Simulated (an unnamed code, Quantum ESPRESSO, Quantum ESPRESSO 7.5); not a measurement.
## Al(110), 7 layers: vacuum level and surface dipole

How much energy does it take to lift an electron out of Al(110), 7 layers, and how far do the settings matter?

Program: Quantum ESPRESSO 7.5. Level of theory: plane-wave DFT, PBE, GBRV ultrasoft pseudopotentials (geometry and cross-check by the unnamed code with PAW datasets; geometry under PBE). Results are calculated unless marked as measured.

Experimental background.

“Properties of real metallic surfaces: Effects of density functional semilocality and van der Waals nonlocality” (2017, arxiv:1702.08515) quotes from earlier work for Al (clean (110) face): work function (clean (110) face) 4.23 eV.

## Step 1: Starting point

The cell holds 7 atoms: 7 Al. Cell: a = 4.050 Å, b = 2.864 Å, c = 24.591 Å, α = 90.0°, β = 90.0°, γ = 90.0°. It derives from Al. Vacuum lies along c.

## Step 2: Relaxation with the unnamed code

The geometry comes first, from a plane-wave PAW code, so that the later runs on this slab share one structure.

The input, input.yaml:

```yaml
crystal:
  lattice:
    - [4.05, 0.0, 0.0]
    - [0.0, 2.8637824638, 0.0]
    - [0.0, 0.0, 24.5913473914]
  atoms:
    - { symbol: Al, position: [0.0, 0.0, 0.3253176767] }
    - { symbol: Al, position: [0.5, 0.5, 0.3835451178] }
    - { symbol: Al, position: [0.0, 0.0, 0.4417725589] }
    - { symbol: Al, position: [0.5, 0.5, 0.5] }
    - { symbol: Al, position: [0.0, 0.0, 0.5582274411] }
    - { symbol: Al, position: [0.5, 0.5, 0.6164548822] }
    - { symbol: Al, position: [0.0, 0.0, 0.6746823233] }
kpoints:
  mp_grid: { grid: [8, 8, 1] }
hamiltonian:
  xc: pbe
scf:
  occupations: { method: fermi_dirac, width: 0.1 }
  convergence: { dr2_threshold: 1.0e-08 }
efield:
  axis: 3
  dipole_correction: true
  ramp_position: 0.97
  ramp_width: 0.04
relax:
  f_tol: 0.01
  constraints: [{ sites: [2, 3, 4] }]
output:
  write_potential: true
  write_density: true
  volumetric_format: npy
```

On the command line:

```console
> dft run input.yaml --threads 2 --pin off --max-ram 4096MiB --backend cpu --events-out ev --progress --plain --runs-dir out
```

Numbers of over 12 decimals in the logs are rounded to 6 here.

What it wrote:

```text
Engine: dft, aarch64-unknown-linux-gnu
Pseudopotentials: kind: paw
Pseudopotential: Al, paw, valence charge 3, recommended cutoff 420 eV (normal), Al.paw
Functional definition: PBE
  parameter kappa = 0.804
  parameter beta = 0.066725
  exchange = pbe_x(kappa = kappa, mu = beta*pi^2/3)
  correlation = pbe_c(beta = beta)
Crystal: 7 atoms, lattice volume = 285.218 Å³
Basis set: ecut = 420 eV, 5603 PW (Γ), exchange–correlation on 60×40×360 points (8 copies of the dense FFT grid, shifted against one another)
Bands: 18, of which v1, the nominal top of the filled ones, is band 11 counted from 1 (10 counted from 0)
Symmetry: 4 space group operations
k-points: 25 of 64
Non-local potential: Al, projectors of the file, l = 0: 2, l = 1: 2, l = 2: 1
PAW form: soft (Blöchl's): semilocal exchange-correlation on the pseudo side does not see the compensation charge
PAW one-centre angular grid: Al, 110 points (default); XC on 64 Gauss nodes
Initial density: superposition of atomic densities (neutral atoms: chi_scale 0, normalization atom), corrected by the library's trained network
Initial wavefunctions: pseudopotential atomic-orbital guess
Functional: x = pbe(κ = 0.804, μ = 0.219515), c = pbe(β = 0.066725)
SCF iter   1: F=—  HF=-3761.105169 eV  |F-HF|=—  |Δ(HF+E_count)|=         —  Δρ=1.21e-3  dr2=1.68e-2  ethr=1.77e-3  p=-0.000 e·Å  D=-1.60e-4 V/Å  ΔV_dip=0.00 eV  dr2_dipole=1.49e-5  V_vac-E_F(+/−)=3.97/3.97 eV  ⟨swp⟩=9.2  Hψ=3249  notcnv=0
efield: sawtooth ramp at fractional position 0.9700 (set: `efield.ramp_position`, or a place that a band, a saddle search or an elastic batch's reference lends), width 0.0400; the density the first Hamiltonian is built on has a dipole p = -0.000 e·Å; the dipole correction subtracts the counter field D = -1.60e-4 V/Å, which shifts the + side's vacuum level by +0.00 eV against the − side's; the planar-averaged density in the ramp window peaks in size at 2.4e-5 e/Å³
preconditioner: auto → LDOS  [metal: Δε(μ)=0.022 eV  Ē_g=6.384 eV  σ=0.100 eV  W_gap=0.06  n_scr=26 (ndim 8)  ℏωp=10.1 eV  f_vac=0.468  D(μ)=2.80/eV (n_scr^D=10)  β→1.0]
SCF iter   2: F=—  HF=-3761.104251 eV  |F-HF|=—  |Δ(HF+E_count)|=   9.18e-4  Δρ=4.09e-4  dr2=1.25e-3  ethr=7.98e-5  p=0.000 e·Å  D=5.32e-6 V/Å  ΔV_dip=-0.00 eV  dr2_dipole=1.54e-6  V_vac-E_F(+/−)=3.95/3.95 eV  ⟨swp⟩=2.8  Hψ=937  notcnv=0  defer=5
SCF iter   3: F=—  HF=-3761.104335 eV  |F-HF|=—  |Δ(HF+E_count)|=   8.34e-5  Δρ=1.10e-4  dr2=8.88e-5  ethr=5.97e-6  p=-0.000 e·Å  D=-6.17e-6 V/Å  ΔV_dip=0.00 eV  dr2_dipole=6.59e-10  V_vac-E_F(+/−)=3.97/3.97 eV  ⟨swp⟩=2.4  Hψ=728  notcnv=0  defer=5
SCF iter   4: F=—  HF=-3761.104503 eV  |F-HF|=—  |Δ(HF+E_count)|=   1.68e-4  Δρ=2.59e-5  dr2=5.40e-6  ethr=4.23e-7  p=-0.000 e·Å  D=-2.50e-6 V/Å  ΔV_dip=0.00 eV  dr2_dipole=5.86e-9  V_vac-E_F(+/−)=3.97/3.97 eV  ⟨swp⟩=2.3  Hψ=702  notcnv=0  defer=5
SCF iter   5: F=—  HF=-3761.104513 eV  |F-HF|=—  |Δ(HF+E_count)|=   1.03e-5  Δρ=4.97e-6  dr2=1.60e-7  ethr=2.57e-8  p=0.000 e·Å  D=8.73e-8 V/Å  ΔV_dip=-0.00 eV  dr2_dipole=1.32e-11  V_vac-E_F(+/−)=3.97/3.97 eV  ⟨swp⟩=2.6  Hψ=750  notcnv=0  defer=5
SCF iter   6: F=-3761.104513 eV  HF=-3761.104513 eV  |F-HF|=7.07e-9  |Δ(HF+E_count)|=   1.89e-7  Δρ=9.20e-7  dr2=6.20e-9  ethr=4.76e-11  p=0.000 e·Å  D=3.08e-7 V/Å  ΔV_dip=-0.00 eV  dr2_dipole=4.11e-12  V_vac-E_F(+/−)=3.97/3.97 eV  ⟨swp⟩=10.2  Hψ=3159  notcnv=0
SCF 1 converged in 6 iterations: F = -3761.104513 eV  dr2 = 6.20e-9
  greatest PAW one-centre occupation: 0.481 electrons in one spin orbital (limit 2), on the Al atom at site 6 (counted from 0), in its partial waves of l = 0
relax step   1: F+E_penalty+E_count = -3761.10451312 eV  Δ(F+E_penalty+E_count) = +0.000e0 eV  max|allowed force component| = 2.821e-1 eV/Å  Δτ_max = 0.0000 Å  (6 SCF iters, accepted)
Initial density: handed on by an earlier stage of this run
Initial wavefunctions: those handed on with the density
iter 1 solved again at ethr=1.59e-4 eV; its pass at ethr=3.10e-3 eV (dr2=3.33e-2 eV) is discarded
SCF iter   1: F=—  HF=-3761.147057 eV  |F-HF|=—  |Δ(HF+E_count)|=         —  Δρ=1.57e-3  dr2=3.47e-2  ethr=1.59e-4  p=0.000 e·Å  D=3.41e-7 V/Å  ΔV_dip=-0.00 eV  dr2_dipole=2.15e-12  V_vac-E_F(+/−)=4.00/4.00 eV  ⟨swp⟩=2.4  Hψ=2381  notcnv=0  defer=6
efield: sawtooth ramp at fractional position 0.9700 (set: `efield.ramp_position`, or a place that a band, a saddle search or an elastic batch's reference lends), width 0.0400; the density the first Hamiltonian is built on has a dipole p = 0.000 e·Å; the dipole correction subtracts the counter field D = 3.41e-7 V/Å, which shifts the + side's vacuum level by -0.00 eV against the − side's; the planar-averaged density in the ramp window peaks in size at 2.5e-7 e/Å³
preconditioner: auto → LDOS  [metal: Δε(μ)=0.029 eV  Ē_g=6.435 eV  σ=0.100 eV  W_gap=0.07  n_scr=26 (ndim 8)  ℏωp=10.1 eV  f_vac=0.474  D(μ)=2.64/eV (n_scr^D=10)  β→1.0]
SCF iter   2: F=—  HF=-3761.141549 eV  |F-HF|=—  |Δ(HF+E_count)|=   5.51e-3  Δρ=8.77e-4  dr2=8.81e-3  ethr=1.59e-4  p=0.000 e·Å  D=9.49e-7 V/Å  ΔV_dip=-0.00 eV  dr2_dipole=9.96e-9  V_vac-E_F(+/−)=3.97/3.97 eV  ⟨swp⟩=2.4  Hψ=731  notcnv=0  defer=6
SCF iter   3: F=—  HF=-3761.140600 eV  |F-HF|=—  |Δ(HF+E_count)|=   9.49e-4  Δρ=1.19e-4  dr2=7.31e-5  ethr=4.19e-5  p=-0.000 e·Å  D=-3.25e-9 V/Å  ΔV_dip=0.00 eV  dr2_dipole=5.69e-11  V_vac-E_F(+/−)=3.99/3.99 eV  ⟨swp⟩=2.3  Hψ=647  notcnv=0  defer=6
SCF iter   4: F=—  HF=-3761.140775 eV  |F-HF|=—  |Δ(HF+E_count)|=   1.75e-4  Δρ=2.03e-5  dr2=3.09e-6  ethr=3.48e-7  p=0.000 e·Å  D=2.24e-7 V/Å  ΔV_dip=-0.00 eV  dr2_dipole=3.28e-13  V_vac-E_F(+/−)=3.99/3.99 eV  ⟨swp⟩=2.1  Hψ=744  notcnv=0  defer=6
SCF iter   5: F=—  HF=-3761.140784 eV  |F-HF|=—  |Δ(HF+E_count)|=   9.68e-6  Δρ=4.69e-6  dr2=1.55e-7  ethr=1.47e-8  p=0.000 e·Å  D=1.66e-7 V/Å  ΔV_dip=-0.00 eV  dr2_dipole=1.64e-12  V_vac-E_F(+/−)=3.99/3.99 eV  ⟨swp⟩=2.3  Hψ=714  notcnv=0  defer=6
SCF iter   6: F=-3761.140785 eV  HF=-3761.140785 eV  |F-HF|=8.39e-9  |Δ(HF+E_count)|=   1.00e-7  Δρ=1.12e-6  dr2=8.81e-9  ethr=4.76e-11  p=0.000 e·Å  D=1.42e-7 V/Å  ΔV_dip=-0.00 eV  dr2_dipole=3.98e-15  V_vac-E_F(+/−)=3.99/3.99 eV  ⟨swp⟩=10.1  Hψ=3102  notcnv=0
SCF 2 converged in 6 iterations: F = -3761.140785 eV  dr2 = 8.81e-9
  greatest PAW one-centre occupation: 0.476 electrons in one spin orbital (limit 2), on the Al atom at site 0 (counted from 0), in its partial waves of l = 0
relax step   2: F+E_penalty+E_count = -3761.14078459 eV  Δ(F+E_penalty+E_count) = -3.627e-2 eV  max|allowed force component| = 4.017e-2 eV/Å  Δτ_max = 0.0880 Å  (6 SCF iters, accepted)
SCF iter   1: F=—  HF=-3761.142964 eV  |F-HF|=—  |Δ(HF+E_count)|=         —  Δρ=5.41e-4  dr2=7.78e-3  ethr=1.59e-4  p=0.000 e·Å  D=1.44e-7 V/Å  ΔV_dip=-0.00 eV  dr2_dipole=1.21e-13  V_vac-E_F(+/−)=3.98/3.98 eV  ⟨swp⟩=2.1  Hψ=1284  notcnv=0  defer=6
efield: sawtooth ramp at fractional position 0.9700 (set: `efield.ramp_position`, or a place that a band, a saddle search or an elastic batch's reference lends), width 0.0400; the density the first Hamiltonian is built on has a dipole p = 0.000 e·Å; the dipole correction subtracts the counter field D = 1.44e-7 V/Å, which shifts the + side's vacuum level by -0.00 eV against the − side's; the planar-averaged density in the ramp window peaks in size at 1.9e-7 e/Å³
preconditioner: auto → LDOS  [metal: Δε(μ)=0.049 eV  Ē_g=6.407 eV  σ=0.100 eV  W_gap=0.12  n_scr=26 (ndim 8)  ℏωp=10.1 eV  f_vac=0.471  D(μ)=2.55/eV (n_scr^D=8)  β→1.0]
SCF iter   2: F=—  HF=-3761.142163 eV  |F-HF|=—  |Δ(HF+E_count)|=   8.01e-4  Δρ=2.56e-4  dr2=1.10e-3  ethr=3.70e-5  p=-0.000 e·Å  D=-1.06e-6 V/Å  ΔV_dip=0.00 eV  dr2_dipole=1.43e-10  V_vac-E_F(+/−)=3.99/3.99 eV  ⟨swp⟩=2.1  Hψ=816  notcnv=0  defer=6
SCF iter   3: F=—  HF=-3761.142069 eV  |F-HF|=—  |Δ(HF+E_count)|=   9.40e-5  Δρ=4.13e-5  dr2=2.51e-5  ethr=5.23e-6  p=-0.000 e·Å  D=-4.70e-8 V/Å  ΔV_dip=0.00 eV  dr2_dipole=6.88e-11  V_vac-E_F(+/−)=3.98/3.98 eV  ⟨swp⟩=2.3  Hψ=658  notcnv=0  defer=6
SCF iter   4: F=—  HF=-3761.142222 eV  |F-HF|=—  |Δ(HF+E_count)|=   1.52e-4  Δρ=9.46e-6  dr2=9.88e-7  ethr=1.19e-7  p=0.000 e·Å  D=7.62e-8 V/Å  ΔV_dip=-0.00 eV  dr2_dipole=4.67e-14  V_vac-E_F(+/−)=3.98/3.98 eV  ⟨swp⟩=2.3  Hψ=734  notcnv=0  defer=6
SCF iter   5: F=—  HF=-3761.142230 eV  |F-HF|=—  |Δ(HF+E_count)|=   8.81e-6  Δρ=2.76e-6  dr2=3.82e-8  ethr=4.71e-9  p=0.000 e·Å  D=1.37e-7 V/Å  ΔV_dip=-0.00 eV  dr2_dipole=1.55e-14  V_vac-E_F(+/−)=3.98/3.98 eV  ⟨swp⟩=2.4  Hψ=749  notcnv=0  defer=6
SCF iter   6: F=-3761.142231 eV  HF=-3761.142231 eV  |F-HF|=1.82e-10  |Δ(HF+E_count)|=   5.91e-8  Δρ=4.70e-7  dr2=2.85e-9  ethr=4.76e-11  p=0.000 e·Å  D=1.61e-7 V/Å  ΔV_dip=-0.00 eV  dr2_dipole=4.67e-14  V_vac-E_F(+/−)=3.98/3.98 eV  ⟨swp⟩=10.1  Hψ=2968  notcnv=0
SCF 3 converged in 6 iterations: F = -3761.142231 eV  dr2 = 2.85e-9
  greatest PAW one-centre occupation: 0.477 electrons in one spin orbital (limit 2), on the Al atom at site 0 (counted from 0), in its partial waves of l = 0
relax step   3: F+E_penalty+E_count = -3761.14223054 eV  Δ(F+E_penalty+E_count) = -1.446e-3 eV  max|allowed force component| = 5.771e-3 eV/Å  Δτ_max = 0.0225 Å  (6 SCF iters, accepted)
NSCF: frozen V_eff on 25 k-points
the band table was solved once a step of the walk had ended and its energy, with any forces and stress, was formed, with the checks that follow a solve (3718 applications of the Hamiltonian). They found nothing against the state; the energy, forces and stress were not computed again (output.eigenvalues in the input reference)
WARN: The output density's exchange-correlation potential varies sharply where the density is thin. Do not read a vacuum level from v_tot or v_xc, or from such a field of the output density. On a cell that repeats whose density bears no net charge and no dipole along the vacuum's axis use v_es (v_loc + v_h of the components); under efield.dipole_correction with no amplitude use v_es + v_field, which holds any externa [...]
SCF converged after 6 iterations
Free energy (F): -3761.142231 eV
Harris-Foulkes:  -3761.142231 eV  (|F-HF|=1.82e-10)
Internal energy: -3761.055967 eV  (E = F + TS)
E sigma→0 (E₀):  -3761.099099 eV
Entropy (-TS):   -0.086264 eV (-12.323 meV/atom)
Fermi energy:    0.914428 eV
Dipole field:    D = 0.000000 V/Å  (p = 0.000001 e·Å, saw-weighted, corrected)
Work function:   Φ+ = 3.9786 eV   Φ− = 3.9787 eV
Levels:          The Fermi level and band energies are counted from a zero that moves with the ramp; work functions are not
--- Per-component energies (eV) ---
  E_band       = -68.638547
  E_kinetic    = 152.321876
  E_local      = -4837.278329  (includes V_loc(G=0)·N_el)
  E_nonlocal   = 73.196236
  E_hartree    = 2382.847671
  E_xc         = -273.984982
  E_vxc        = -197.095916  (∫ρ·V_xc dr)
  E_paw        = -3271.141964  (= ΣΔE_a)
  E_vpaw       = -25.474868  (= ΣTr[D̂ρ^β])
  E_aug_tail   = -0.000015  (compensation charges beyond the density's cutoff)
  E_efield     = 0.000000  (sawtooth field / dipole correction)
  E_vefield    = -0.000002  (∫n·V_field dr)
  E_ewald      = 2012.983539
  E_smearing   = -0.086264  (= −TS)
  E_closure    = -0.000000  (closes the sum)
  Σ components = -3761.142231   (vs F -3761.142231, Δ=0.00e0)
--- Forces (eV/Å), atoms counted from 1 ---
  atom   1  Al     0.00000000     0.00000000     0.00470277
  atom   2  Al     0.00000000     0.00000000     0.00577050
  atom   3  Al     0.00000000     0.00000000     0.09043241
  atom   4  Al     0.00000000     0.00000000    -0.00000003
  atom   5  Al     0.00000000     0.00000000    -0.09043251
  atom   6  Al     0.00000000     0.00000000    -0.00577053
  atom   7  Al     0.00000000     0.00000000    -0.00470266
  max |Σ_I F_I| component: 5.26e-8 eV/Å
--- Band table (eV; the first three rows and the last of 25) ---
  k-point 0: bands = [... 7 lower, -0.9049, -0.3317, 0.4581, 0.5670, 1.1357, 2.2875, 2.5184, 3.4145, ... 3 higher]
  k-point 1: bands = [... 7 lower, -0.6472, -0.0646, 0.7155, 0.8290, 1.3602, 2.5077, 2.7769, 3.4157, ... 3 higher]
  k-point 2: bands = [... 7 lower, -0.1337, 0.1262, 0.8654, 0.9696, 1.4878, 1.7847, 2.0818, 2.3346, ... 3 higher]
  k-point 24: bands = [... 7 lower, -1.9673, -1.3110, -1.2470, -1.1948, -0.0837, 0.1694, 1.2570, 1.4095, ... 3 higher]
--- Relaxed structure (3 steps of the walk, 3 accepted, 0 SCFs on fresh bases) ---
  F+E_penalty+E_count = -3761.14223054 eV   max|allowed force component| = 5.771e-3 eV/Å
  atoms:
    - { symbol: Al, position: [0.0, 0.0, 0.328061] }
    - { symbol: Al, position: [0.5, 0.5, 0.380864] }
    - { symbol: Al, position: [0.0, 0.0, 0.4417725589] }
    - { symbol: Al, position: [0.5, 0.5, 0.5] }
    - { symbol: Al, position: [0.0, 0.0, 0.5582274411] }
    - { symbol: Al, position: [0.5, 0.5, 0.619136] }
    - { symbol: Al, position: [0.0, 0.0, 0.671939] }
```

Run time: 60 s. Hardware: 2 threads of Arm Neoverse N1, shared host; peak memory 0.46 GiB; 64 s of CPU time.

Step by step:

| step | energy less that of the first step (eV) | largest force component (eV/Å) |
| --- | --- | --- |
| 1 | 0.0000 | 0.2821 |
| 2 | -0.0363 | 0.0402 |
| 3 | -0.0377 | 0.0058 |

Forces are held to the 4 operations that the run works with; a distortion that breaks them can't arise in this run.

The atoms that moved most (Å):

| atom | dx | dy | dz | length |
| --- | --- | --- | --- | --- |
| Al7 | 0.000 | 0.000 | -0.067 | 0.067 |
| Al1 | 0.000 | 0.000 | 0.067 | 0.067 |
| Al2 | 0.000 | 0.000 | -0.066 | 0.066 |
| Al6 | 0.000 | 0.000 | 0.066 | 0.066 |

The relaxation lowers the energy by 5 meV an atom. Held were the atoms numbered 3, 4 and 5; the forces quoted are those on the free ones.

Numbers from this step:

```
free energy                     : -3761.1422 eV
energy at zero smearing         : -3761.0991 eV
smearing term TS                : 0.08626 eV
Fermi energy                    : 0.9144 eV
symmetry operations             : 4
work function of the upper face : 3.979 eV
work function of the lower face : 3.979 eV
dipole along the normal         : 6.37e-7 e·Å
```

[end of part 1 of 5]

[Logs are printed without paths, hosts, clocks, repeated set-up lines and the standing remarks that a program may print on its own settings, such as how far it seeks lower states.]

[Hosts, paths, dates, database ids (printed as entryN), source tags and the programs' standing remarks are cut or masked in the printed files.]

[Maps of the electrostatic potential energy from the unnamed code leave out the sawtooth potential of an applied field or a dipole correction, so their vacuum need not be flat; planar profiles and work functions include it.]
